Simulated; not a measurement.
# MoS2: convergence and level of theory in optics

Aim: to see which settings the spectrum of MoS2 depends on, and what each costs.

Program: an electronic-structure code. Level of theory: DFT, PBE, plane-wave PAW, default files, scalar-relativistic, independent-particle optical response without local fields. Results are calculated unless marked as measured.

Most raw output is cut from this account.

### 1. The starting structure

The cell holds 3 atoms: 1 Mo and 2 S. Its edges and angles: a = 3.169 Å, b = 3.169 Å, c = 30.061 Å, α = 90.0°, β = 90.0°, γ = 120.0°. It derives from MoS2. One layer cut from layered MoS2. Vacuum lies along c. The height across the vacuum is the one that the program set for its solve, not the one typed.

### 2. Relaxation

Spectra hang on bond lengths, so the cell is first brought to its minimum.

This step: DFT, PBE, plane-wave PAW, default files, scalar-relativistic, relaxation.

input.yaml

```yaml
crystal:
  lattice:
    - [3.169, 0.0, 0.0]
    - [-1.5845, 2.7444345, 0.0]
    - [0.0, 0.0, 19.130296]
  atoms:
    - { symbol: Mo, position: [0.0, 0.0, 0.5] }
    - { symbol: S, position: [0.66666667, 0.33333333, 0.41818485] }
    - { symbol: S, position: [0.66666667, 0.33333333, 0.58181515] }
  periodic: [true, true, false]
kpoints:
  mp_grid: { grid: [10, 10, 1] }
scf:
  occupations: { method: fermi_dirac, width: 0.05 }
hamiltonian:
  xc: pbe
  pseudopotentials: { kind: paw }
output:
  forces: true
  stress: true
relax:
  f_tol: 0.02
  max_steps: 50
  cell: {}
```

Run with:

```
> dft run input.yaml --threads 4 --pin off --max-ram 8192MiB --backend cpu --events-out ev --progress --plain --runs-dir out
```

Wall time 6.2 s (4 threads of Arm Neoverse V2, shared host); peak memory 0.49 GiB; 23 s of CPU time.

With the open boundary the program solves in a cell lengthened to 30.1 Å along the normal; volumes below are of that cell.

Relaxation path:

```tsv
step	energy less that of the first step (eV)	largest force component (eV/Å)	volume (Å³)
1	0.0000	0.0516	261.44
2	-0.0019	0.0496	264.80
3	-0.0022	0.0263	264.04
4	-0.0023	0.0003	264.04
5*	-0.0023	0.0003	264.04
```

Relaxation steps marked * repeat the geometry before them on a plane-wave basis chosen anew for their cell, so energy and pressure can jump there.

Forces are held to the 12 operations that the run works with; a distortion that breaks them can't arise in this run.

```tsv
cell as run	before	after	change
a (Å)	3.169	3.185	+0.5 %
b (Å)	3.169	3.185	+0.5 %
```

Final coordinates:

```xyz
3
Lattice="3.1847 0.0000 0.0000 -1.5924 2.7580 0.0000 0.0000 0.0000 30.0606" Properties=species:S:1:pos:R:3
Mo    0.0000    0.0000    9.5651
S     1.5924    0.9193    8.0025
S     1.5924    0.9193   11.1278
```

The relaxation ends with a largest force component of 3.0e-4 eV/Å.

### 3. Spectrum

With the density converged, the vertical transitions are summed over the zone.

This step: DFT, PBE, plane-wave PAW, default files, scalar-relativistic, independent-particle optical response without local fields.

input.yaml

```yaml
crystal:
  lattice:
    - [3.1847031989, 0.0, 0.0]
    - [-1.5923515995, 2.7580338738, 0.0]
    - [0.0, 0.0, 18.13]
  atoms:
    - { symbol: Mo, position: [0.0, 0.0, 0.5] }
    - { symbol: S, position: [0.6666666667, 0.3333333333, 0.4138068127] }
    - { symbol: S, position: [0.6666666667, 0.3333333333, 0.5861931873] }
kpoints:
  mp_grid: { grid: [10, 10, 1] }
scf:
  occupations: { method: fixed }
hamiltonian:
  xc: pbe
  pseudopotentials: { kind: paw }
output:
  optics:
    e_range: [0, 20]
    de: 0.05
    sigma: 0.15
    nscf_kmesh: { grid: [18, 18, 1] }
    bands: { spectra_wanted_up_to: 20 }
```

Run time: 24 s. Hardware: 4 threads; peak memory 1 GiB; 93 s of CPU time.

This step gave:

```
static polarisability along x                         : 7.340 Å
onset (0.5 % absorbance, or the direct gap if higher) : 1.675 eV
strongest absorbance peak                             : 2.838 eV
peak absorbance                                       : 27.34 %
least direct gap on the mesh                          : 1.675 eV
bands summed                                          : 67
spectra valid up to                                   : 26.87 eV
program's estimate of the k-sum error in Im epsilon   : 0.05 %
electrons in the f-sum                                : 20.55
```

The absorbance of the free sheet, E ∥ x or y has structure finer than the step of the table below, so its rows give means over 0.5 eV, whole bins alone (the curve runs from 0 to 20 eV). Peaks (eV: height): 2.85: 27.3, 4.35: 18.2, 6.25: 15.4, 10.75: 18.0.

Table of absorbance of the free sheet, E ∥ x or y by photon energy; means over each step:

```tsv
photon energy (eV)	absorbance of the free sheet, E ∥ x or y (%)
1.0	0
1.5	0.809
2.0	4.52
2.5	13.4
3.0	20.0
3.5	14.8
4.0	15.2
4.5	16.6
5.0	15.3
5.5	12.8
6.0	14.8
6.5	11.3
7.0	8.87
7.5	8.79
8.0	4.90
8.5	4.48
9.0	8.08
9.5	9.25
10.0	11.8
10.5	17.0
11.0	16.1
11.5	12.4
12.0	12.8
12.5	11.0
13.0	10.2
13.5	9.79
14.0	8.96
14.5	7.75
15.0	7.77
15.5	6.53
16.0	5.66
16.5	4.54
17.0	3.74
17.5	3.75
18.0	3.18
18.5	2.58
19.0	1.89
19.5	1.66
```

### 4. Spin-orbit coupling

Spin-orbit coupling splits p, d and f bands, most on heavy atoms, and doubles the states to solve for.

This step: DFT, PBE, plane-wave PAW, default files, with spin-orbit coupling, independent-particle optical response without local fields.

Edit input.yaml of step 3 so:

```diff
@@ -15,3 +15,6 @@
   xc: pbe
-  pseudopotentials: { kind: paw }
+  pseudopotentials: { kind: paw_fr }
+magnetization:
+  noncollinear: true
+  spin_orbit: true
 output:
```

The job ended after 2.9 min (4 threads; peak memory 2.1 GiB).

Read-outs, printed or worked out from the files:

| Property | Result |
| --- | --- |
| static polarisability along x | 7.348 Å |
| onset (0.5 % absorbance, or the direct gap if higher) | 1.596 eV |
| strongest absorbance peak | 2.835 eV |
| peak absorbance | 26.15 % |
| least direct gap on the mesh | 1.596 eV |
| bands summed | 133 |
| program's estimate of the k-sum error in Im epsilon | 0.04 % |
| electrons in the f-sum | 20.53 |

The absorbance of the free sheet has structure finer than the step of the table below, so its rows give means over 1 eV, whole bins alone (the curve runs from 0 to 20 eV). Peaks (eV: height): base run 2.9: 27.3, 4.3: 18.2, 6.2: 15.4, 10.8: 18.0; spin-orbit coupling 2.9: 26.1, 4.3: 18.0, 6.2: 15.3, 10.8: 17.8.

The runs together. Table of absorbance of the free sheet by photon energy; means over each step:

```tsv
photon energy (eV)	base run (%)	spin-orbit coupling (%)
1	0.00986	0.0241
2	4.47	4.52
3	18.2	18.3
4	16.0	16.0
5	14.7	14.7
6	14.0	14.0
7	8.93	8.96
8	5.73	5.76
9	7.54	7.55
10	12.4	12.4
11	15.7	15.7
12	12.2	12.2
13	10.2	10.2
14	8.87	8.88
15	7.40	7.41
16	5.63	5.63
17	3.85	3.85
18	3.21	3.21
19	2.00	2.00
```

The static polarisability hardly moves (7.340 to 7.348 Å), the least direct gap goes from 1.68 to 1.60 eV, the onset goes from 1.68 to 1.60 eV and the strongest peak stays at 2.84 eV, at 7.1 times the base run's time.

### 5. Functional r2SCAN

The geometry of step 3 again, with the functional and the cutoff changed.

One rung up from the GGA: a meta-GGA.

This step: DFT, r2SCAN, plane-wave PAW, default files, scalar-relativistic, independent-particle optical response without local fields.

Edit input.yaml of step 4 so:

```diff
@@ -14,7 +14,4 @@
 hamiltonian:
-  xc: pbe
-  pseudopotentials: { kind: paw_fr }
-magnetization:
-  noncollinear: true
-  spin_orbit: true
+  xc: r2scan
+  pseudopotentials: { kind: paw }
 output:
```

Total energies of two functionals don't compare. The cutoff isn't typed and follows the default for these files.

It took 45 s on 4 threads; peak memory 1.3 GiB; 2.9 min of CPU time.

Numbers from this step:

- static polarisability along x: 6.762 Å
- onset (0.5 % absorbance, or the direct gap if higher): 1.779 eV
- strongest absorbance peak: 3.012 eV
- peak absorbance: 28.28 %
- least direct gap on the mesh: 1.779 eV
- bands summed: 66
- spectra valid up to: 27.36 eV
- program's estimate of the k-sum error in Im epsilon: 0.05 %
- electrons in the f-sum: 21.46

The absorbance of the free sheet has structure finer than the step of the table below, so its rows give means over 1 eV, whole bins alone (the curve runs from 0 to 20 eV). Peaks (eV: height): base run 2.9: 27.3, 4.3: 18.2, 6.2: 15.4, 10.8: 18.0; functional r2SCAN 3.0: 28.2, 4.7: 18.0, 6.5: 15.7, 11.5: 17.6.

The runs together. Absorbance of the free sheet against photon energy; means over each step:

```tsv
photon energy (eV)	base run (%)	functional r2SCAN (%)
1	0.00986	6.7e-4
2	4.47	3.48
3	18.2	17.2
4	16.0	14.1
5	14.7	15.9
6	14.0	13.9
7	8.93	10.5
8	5.73	7.63
9	7.54	4.10
10	12.4	9.21
11	15.7	15.1
12	12.2	14.8
13	10.2	12.2
14	8.87	10.4
15	7.40	8.81
16	5.63	7.35
17	3.85	5.51
18	3.21	3.87
19	2.00	3.29
```

The static polarisability goes from 7.34 to 6.76 Å, the least direct gap goes from 1.68 to 1.78 eV, the onset goes from 1.68 to 1.78 eV and the strongest peak goes from 2.84 to 3.01 eV, at 1.9 times the base run's time.

### 6. Cost and result

Times are for 4 threads of Arm Neoverse V2, shared host. Results by setting:

```tsv
no.	run	static polarisability along x (Å)	onset (0.5 % absorbance, or the direct gap if higher) (eV)	strongest absorbance peak (eV)	time	memory (GiB)
1	spectrum	7.340	1.675	2.838	24 s	1.0
2	spin-orbit coupling	7.348	1.596	2.835	2.9 min	2.1
3	functional r2SCAN	6.762	1.779	3.012	45 s	1.3
```

### 7. Outcome

```yaml
static_polarisability_along_x: 7.34 Å
onset_0p5_absorbance_or_the_direct_gap_if_higher: 1.68 eV
strongest_absorbance_peak: 2.84 eV
peak_absorbance: 27.3 %
```

The static polarisability moves most in “functional r2SCAN” (-8 %). It changes by under 1 % in “spin-orbit coupling”. Lines 0.15 eV wide carry a tail of absorption under the direct gap, past the threshold already at 1.55 eV. Across the runs of step 6 the static polarisability along x runs from 6.76 Å (functional r2SCAN) to 7.35 Å (spin-orbit coupling), while the wall time spans a factor of 7.1. Excitons and phonon-assisted transitions are missing, and so are local fields; PBE gaps are as a rule too small, which pulls the onset down and the polarisability up. In the base run ε includes the program's bounded estimate of what the bands above those summed add. In the base run the cell is 18.1 Å high, and the in-plane polarisability is (ε − 1) times that height over 4π; a run in another cell uses its own height.

[Logs are printed without paths, hosts, clocks, repeated set-up lines and the standing remarks that a program may print on its own settings, such as how far it seeks lower states.]

[Hosts, paths, dates, database ids (printed as entryN), source tags and the programs' standing remarks are cut or masked in the printed files.]
